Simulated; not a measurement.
# Monolayer MoSeS: surface electronic structure, part 3 of 4

Aim: the bands that angle-resolved photoemission would see on monolayer MoSeS, and the vacuum level.

DFT, LDA, plane-wave PAW, default files, scalar-relativistic (the session's first sound run).

So far, gap on the k-mesh (eV): step 2 (the crystal that the slab is cut from) 0.976.

**4. Layer-resolved bands, DOS and potential (continued)**

From the valence-band maximum. Planar mean, electrostatic potential against z:

z (Å), planar mean, electrostatic potential (eV) and a bar from the least value:
```
      0.0        5.8 ##############################
      0.5        5.6 #############################
      1.0        5.4 #############################
      1.5        5.4 #############################
      2.0        5.4 #############################
      2.5        5.4 #############################
      3.0        5.4 #############################
      3.5        5.4 #############################
      4.0        5.4 #############################
      4.5        5.4 #############################
      5.0        5.4 #############################
      5.5        5.3 #############################
      6.0        4.9 ############################
      6.5        2.7 #########################
      7.0       -3.2 ##################
      7.5       -4.9 ###############
      8.0       -5.4 ###############
      8.5       -7.6 ############
      9.0      -16.3 
      9.5      -14.6 ##
     10.0       -7.1 ############
     10.5       -7.5 ############
     11.0       -5.3 ###############
     11.5        2.3 #########################
     12.0        5.4 #############################
     12.5        6.0 ##############################
     13.0        6.1 ##############################
     13.5        6.1 ##############################
     14.0        6.2 ##############################
     14.5        6.2 ##############################
     15.0        6.2 ##############################
     15.5        6.2 ##############################
     16.0        6.2 ##############################
     16.5        6.2 ##############################
     17.0        6.2 ##############################
     17.5        6.1 ##############################
     18.0        5.9 ##############################
```

Shapes are the site's partial DOS without matrix elements, which overweights lines from ligand s bands. Table of intensity by emission energy less the core level's binding energy, zero at the valence-band maximum; read off at these points; 7 of 11 lines; values in % of the unpolarised maximum:

```
emission energy less the core level's binding energy (eV)  S K-beta  S K-beta, E along x  S K-beta, E along y  S K-beta, E along z  S L2,3  Mo L-beta2  Se K-beta valence
                                                   -16.00     0.461                0.429                0.429                0.526    1.58        2.87               2.28
                                                   -15.50     0.540                0.488                0.488                0.642    2.24        3.48               2.59
                                                   -15.00     0.665                0.573                0.573                0.848    3.54        4.36               3.00
                                                   -14.50     0.881                0.709                0.709                 1.22    6.64        5.68               3.51
                                                   -14.00      1.19                0.933                0.933                 1.72    12.0        7.66               4.09
                                                   -13.50      1.61                 1.29                 1.29                 2.23    21.7        10.5               4.66
                                                   -13.00      2.20                 1.88                 1.88                 2.83    50.5        13.8               5.08
                                                   -12.50      2.63                 2.33                 2.33                 3.24    92.8        16.0               5.30
                                                   -12.00      2.23                 1.96                 1.96                 2.77    77.1        15.2               5.39
                                                   -11.50      1.62                 1.48                 1.48                 1.90    24.2        12.4               5.55
                                                   -11.00      1.41                 1.35                 1.35                 1.52    9.42        9.84               5.89
                                                   -10.50      1.42                 1.41                 1.41                 1.45    4.98        8.35               6.47
                                                   -10.00      1.56                 1.58                 1.58                 1.54    3.10        7.77               7.33
                                                    -9.50      1.80                 1.84                 1.84                 1.72    2.12        7.85               8.52
                                                    -9.00      2.16                 2.23                 2.23                 2.02    1.55        8.48               10.1
                                                    -8.50      2.67                 2.78                 2.78                 2.45    1.20        9.71               12.4
                                                    -8.00      3.46                 3.63                 3.63                 3.10   0.962        11.7               15.6
                                                    -7.50      4.72                 5.02                 5.02                 4.14   0.808        14.8               20.2
                                                    -7.00      7.03                 7.57                 7.57                 5.95   0.723        19.9               27.1
                                                    -6.50      12.1                 13.3                 13.3                 9.74   0.747        28.2               37.2
                                                    -6.00      25.8                 28.7                 28.7                 19.9    1.42        41.4               50.8
                                                    -5.50      52.3                 57.3                 57.3                 42.1    3.09        57.6               65.2
                                                    -5.00      69.3                 77.6                 77.6                 52.9    2.71        70.0               76.3
                                                    -4.50      65.6                 69.8                 69.8                 57.0    2.45        77.9               84.1
                                                    -4.00      86.2                 78.7                 78.7                  101    11.2        87.2               90.2
                                                    -3.88      89.4                 81.6                 81.6                  105    11.4        89.6               91.4
                                                    -3.50      94.3                 96.4                 96.4                 90.2    5.57        96.0               94.1
                                                    -3.18      99.7                  111                  111                 78.1    4.54        99.4               95.4
                                                    -3.00      94.2                  106                  106                 69.8    3.02       100.0               95.9
                                                    -2.50      72.7                 78.3                 78.3                 61.4    1.47        98.6               97.9
                                                    -2.00      75.2                 65.1                 65.1                 95.6    4.31        98.3              100.0
                                                    -1.68      82.9                 67.6                 67.6                  113    4.97        98.7               98.2
                                                    -1.50      79.3                 64.5                 64.5                  109    3.18        98.8               95.3
                                                    -1.00      64.2                 48.5                 48.5                 95.5    1.94        98.6               80.4
                                                    -0.50      49.1                 33.4                 33.4                 80.6    1.79        88.9               60.9
                                                     0.00      24.3                 14.9                 14.9                 43.1   0.536        65.0               43.5
                                                     0.50      10.1                 7.05                 7.05                 16.2   0.177        41.7               30.9
                                                     1.00      5.68                 4.42                 4.42                 8.20   0.144        27.1               22.5
```

Recipe: projected DOS times atomic cross section and asymmetry factor (linear light, 54.7° from the polarisation), occupied states only, Fermi edge at 300 K, a Lorentzian width of 0.2 eV growing by 0.05 eV per eV of binding energy, and a resolution of 0.2 eV. Each atom is damped by exp[−depth/(λ cos θ)], θ = 0° from the normal, λ from the universal curve. Curves are cut 10 eV under the photon energy, above any shell that the free atom's threshold puts out of reach, or at the lower edge of the window: 16.2 eV at 100 eV, 16.2 eV at 250 eV, 16.2 eV at 1486.7 eV and 16.2 eV at 5414.7 eV. A star in tables and legends marks shells that hold the states left over by the projection (1.0 % of the filled ones), a stand-in for orbitals that the files don't project on. Matrix elements of the solid and inelastic losses aren't modelled, nor non-dipole terms, which matter above 3 keV.

Share of each shell in the spectrum's area (%), by photon energy:

```
shell  100 eV  250 eV  1486.7 eV  5414.7 eV
 S 3s    21.1    12.7       15.3       19.6
 S 3p    56.4    27.6        9.7        3.9
Mo 5s     0.6     0.4        0.9        2.3
Mo 4d     8.7    43.6       36.7       14.9
Se 4s     6.7     6.1       14.9       34.7
Se 4p     6.5     9.6       22.2       24.5
```

Regions along c: top from 10.3 to 14.7 Å, middle from 8.3 to 9.9 Å, bottom from 3.5 to 7.9 Å.

States with weight above 0.08 nearest the zero at K of the zone, within the window kept, -5.9 to 4.2 eV (levels that the program groups as degenerate share a row):

| E (eV) | weight, total | weight, top | weight, middle | weight, bottom |
| --- | --- | --- | --- | --- |
| -5.44 | 1.00 | 0.24 | 0.28 | 0.24 |
| -4.72 | 1.00 | 0.28 | 0.12 | 0.37 |
| -4.21 | 1.00 | 0.29 | 0.24 | 0.27 |
| -3.63 | 1.00 | 0.24 | 0.43 | 0.25 |
| -2.99 | 1.00 | 0.46 | 0.06 | 0.33 |
| -2.11 | 1.00 | 0.30 | 0.31 | 0.24 |
| -0.20 | 1.00 | 0.07 | 0.75 | 0.11 |
| 1.30 | 1.00 | 0.05 | 0.74 | 0.04 |
| 2.84 | 1.00 | 0.24 | 0.46 | 0.24 |
| 3.27 | 1.00 | 0.10 | 0.69 | 0.11 |

States with weight above 0.08 nearest the zero at Γ of the zone, within the window kept, -5.9 to 4.2 eV (levels that the program groups as degenerate share a row):

```csv
E (eV),"weight, total","weight, top","weight, middle","weight, bottom"
-5.68,1.00,0.24,0.48,0.20
-2.80,2.00,0.41,1.20,0.08
-1.90,1.00,0.22,0.16,0.40
-1.50,2.00,0.24,0.96,0.37
0.00,1.00,0.31,0.39,0.09
2.70,2.00,0.74,0.67,0.30
3.09,2.00,0.37,0.59,0.87
```

States with weight above 0.08 nearest the zero at M of the zone, within the window kept, -5.9 to 4.2 eV (levels that the program groups as degenerate share a row):

```
E (eV)  weight, total  weight, top  weight, middle  weight, bottom
 -4.91           1.00         0.32            0.17            0.33
 -4.07           1.00         0.33            0.42            0.14
 -3.25           1.00         0.27            0.36            0.13
 -1.87           1.00         0.25            0.25            0.35
 -1.00           1.00         0.26            0.19            0.36
 -0.74           1.00         0.24            0.51            0.09
  1.88           1.00         0.05            0.86            0.04
  2.35           1.00         0.06            0.73            0.08
  3.60           1.00         0.15            0.43            0.23
  4.20           1.00         0.25            0.42            0.26
```

The largest force component on a free atom is 0.107 eV/Å. The relaxation held a dispersion term that this run leaves out, so the two needn't agree; the term doesn't enter the levels.

**5. Core levels by total-energy differences**

System of this step: MoSeS. The cell holds 12 atoms: 4 S, 4 Mo and 4 Se. Its edges and angles: a = 6.505 Å, b = 6.505 Å, c = 18.207 Å, α = 90.0°, β = 90.0°, γ = 120.0°. It derives from MoSeS. How the cell was made: sheets cut from a layered crystal; 1 sheet. Regions: L1, 4 atoms (4 S); L2, 4 atoms (4 Mo); L3, 4 atoms (4 Se). Vacuum lies along c.

One site of each element is chosen, so the run gives levels and no shifts between sites. Each chosen atom gets a core hole in a self-consistent pass of its own, in a cell repeated 2×2×1 to part the hole from its images.

input.yaml reads:

```yaml
crystal:
  lattice:
    - [6.505022403, 6.0e-10, 0.0]
    - [-3.252511202, 5.6335146529, 0.0]
    - [0.0, 0.0, 18.2065315064]
  atoms:
    - { symbol: S, position: [0.1666666667, 0.3333333333, 0.586468387] }
    - { symbol: S, position: [0.1666666667, 0.8333333333, 0.586468387] }
    - { symbol: S, position: [0.6666666667, 0.3333333333, 0.586468387] }
    - { symbol: S, position: [0.6666666667, 0.8333333333, 0.586468387] }
    - { symbol: Mo, position: [0.0, 0.0, 0.504660496] }
    - { symbol: Mo, position: [0.0, 0.5, 0.504660496] }
    - { symbol: Mo, position: [0.5, 0.0, 0.504660496] }
    - { symbol: Mo, position: [0.5, 0.5, 0.504660496] }
    - { symbol: Se, position: [0.1666666667, 0.3333333333, 0.41358132] }
    - { symbol: Se, position: [0.1666666667, 0.8333333333, 0.41358132] }
    - { symbol: Se, position: [0.6666666667, 0.3333333333, 0.41358132] }
    - { symbol: Se, position: [0.6666666667, 0.8333333333, 0.41358132] }
kpoints:
  mp_grid: { grid: [6, 6, 1] }
scf:
  occupations: { method: fermi_dirac, width: 0.02 }
  n_extra_bands: 8
hamiltonian:
  xc: lda
  pseudopotentials: { kind: paw }
output:
  forces: true
  write_potential: true
  volumetric_format: []
  core_levels:
    shells: { Mo: "3d", Se: "3d", S: "2p" }
    counted_from: conduction_bottom
    add_spin: false
efield:
  axis: 3
  dipole_correction: true
```

On the command line:

```
$ dft run input.yaml --threads 2 --pin off --max-ram 4096MiB --backend cpu --events-out ev --progress --plain --runs-dir out
```

Numbers of over 12 decimals in the logs are rounded to 6 here.

What it wrote:

```text
[...]
Crystal: 12 atoms, lattice volume = 667.199 Å³
Basis set: ecut = 420 eV, 13009 PW (Γ)
Bands: 80, of which v1, the nominal top of the filled ones, is band 72 counted from 1 (71 counted from 0)
Symmetry: 24 space group operations
[...]
k-points: 7 of 36 (time reversal used)
[...]
SCF iter   1: F=—  HF=-44392.216755 eV  |F-HF|=—  |Δ(HF+E_count)|=         —  Δρ=5.16e-3  dr2=6.01e-1  ethr=1.77e-3  p=-0.236 e·Å  D=-6.39e-2 V/Å  ΔV_dip=1.16 eV  dr2_dipole=1.63e-1  V_vac-E_F(+/−)=5.76/4.60 eV  ⟨swp⟩=8.1  Hψ=2299  notcnv=0
[...]
SCF iter   9: F=-44392.153931 eV  HF=-44392.153931 eV  |F-HF|=5.38e-9  |Δ(HF+E_count)|=   2.34e-8  Δρ=8.12e-7  dr2=7.76e-9  ethr=6.94e-11  p=-0.143 e·Å  D=-3.88e-2 V/Å  ΔV_dip=0.71 eV  dr2_dipole=3.02e-10  V_vac-E_F(+/−)=5.51/4.80 eV  ⟨swp⟩=17.0  Hψ=4518  notcnv=0
SCF 1 converged in 9 iterations: F = -44392.153931 eV  dr2 = 7.76e-9
[...]
── core hole 1/3: 2p of S 0 ──
── 2p of S 0: 162.487 eV over the cell without the hole, in 10 iterations ──
── core hole 2/3: 3d of Mo 4 ──
── 3d of Mo 4: 228.448 eV over the cell without the hole, in 11 iterations ──
── core hole 3/3: 3d of Se 8 ──
── 3d of Se 8: 55.061 eV over the cell without the hole, in 11 iterations ──
SCF converged after 9 iterations
Free energy (F): -44392.153931 eV
[...]
Internal energy: -44392.153931 eV  (E = F + TS)
E sigma→0 (E₀):  -44392.153931 eV
Fermi energy:    0.606368 eV
Dipole field:    D = -0.038822 V/Å  (p = -0.143145 e·Å, saw-weighted, corrected)
Work function:   Φ+ = 5.5087 eV   Φ− = 4.8019 eV
[...]
--- Forces (eV/Å), atoms counted from 1 ---
  atom   1  S      0.00000000     0.00000000     0.09569098
  atom   2  S      0.00000000     0.00000000     0.09569098
  atom   3  S      0.00000000     0.00000000     0.09569098
  atom   4  S      0.00000000     0.00000000     0.09569098
  atom   5  Mo     0.00000000     0.00000000     0.01234598
  atom   6  Mo     0.00000000     0.00000000     0.01234598
  atom   7  Mo     0.00000000     0.00000000     0.01234598
  atom   8  Mo     0.00000000     0.00000000     0.01234598
  atom   9  Se     0.00000000     0.00000000    -0.10704716
  atom  10  Se     0.00000000     0.00000000    -0.10704716
  atom  11  Se     0.00000000     0.00000000    -0.10704716
  atom  12  Se     0.00000000     0.00000000    -0.10704716
  max |Σ_I F_I| component: 3.96e-3 eV/Å
--- Band table (eV; the first three rows and the last of 7) ---
  k-point 0: bands = [... 68 lower, -0.7755, -0.7755, -0.7755, -0.0388, 1.8442, 1.8442, 1.8442, 2.3077, ... 4 higher]
  k-point 1: bands = [... 68 lower, -0.9330, -0.6376, -0.6376, -0.0876, 1.8592, 1.8725, 1.8725, 2.1957, ... 4 higher]
  k-point 2: bands = [... 68 lower, -1.0551, -0.6505, -0.6505, -0.3262, 1.8488, 1.8488, 1.9617, 1.9849, ... 4 higher]
  k-point 6: bands = [... 68 lower, -0.7605, -0.7605, -0.7605, -0.2426, 1.2570, 1.6470, 1.6470, 1.6470, ... 4 higher]
--- Core levels from the conduction bottom, as differences alone (as output.core_levels.counted_from types it; a hole's nearest image at 6.5 Å) ---
  the holes have no spin, as output.core_levels.add_spin types it
  atom         alike  shell      binding/eV   shift/eV difference/eV images/eV   SCF
  S 0              4     2p               –     +0.000       162.487         –    10
  Mo 4             4     3d               –     +0.000       228.448         –    11
  Se 8             4     3d               –     +0.000        55.061         –    11
  the dataset of S with a 2p hole: scattering error 0.001 eV (0.001 eV in the local channel); free atom: scalar-relativistic, large and small components
  the two lines of S's 2p: 2p1/2 +0.804 eV and 2p3/2 -0.402 eV off its levels, 1 : 2 in strength
  the dataset of Mo with a 3d hole: scattering error 0.005 eV; free atom: scalar-relativistic, large and small components
  the two lines of Mo's 3d: 3d3/2 +1.908 eV and 3d5/2 -1.272 eV off its levels, 2 : 3 in strength
  the dataset of Se with a 3d hole: scattering error 0.004 eV; free atom: scalar-relativistic, large and small components
  the two lines of Se's 3d: 3d3/2 +0.507 eV and 3d5/2 -0.338 eV off its levels, 2 : 3 in strength
```

Elapsed: 73 s, on 2 threads of Arm Neoverse V2, shared host; peak memory 1.1 GiB; 2.4 min of CPU time.

Numbers from this step:

- free energy: -44392.1539 eV
- Fermi energy: 0.6064 eV
- symmetry operations: 24

Levels are total-energy differences with one electron taken from the core. The electron stays in the lowest empty state, so these are excitation energies, not binding energies. The hole's nearest image is 6.5 Å away, and the holes carry no spin, so absolute levels are rough.

```
atom   region  shell  level (eV)  shift (eV)     j lines (eV)  doubts
  S1  layer 1     2p      162.49           -  163.29 / 162.09       -
 Mo5  layer 2     3d      228.45           -  230.36 / 227.18       -
 Se9  layer 3     3d       55.06           -    55.57 / 54.72       -
```

Levels of p, d and f shells are means over their two j lines, weighted by degeneracy; the splitting comes from the atom's own solve. 

(Part 3 of 4 ends here.)

[Logs are printed without paths, hosts, clocks, repeated set-up lines and the standing remarks that a program may print on its own settings, such as how far it seeks lower states.]

[Hosts, paths, dates, database ids (printed as entryN), source tags and the programs' standing remarks are cut or masked in the printed files.]

[Maps of the electrostatic potential energy from the program leave out the sawtooth potential of an applied field or a dipole correction, so their vacuum need not be flat; work functions include it.]
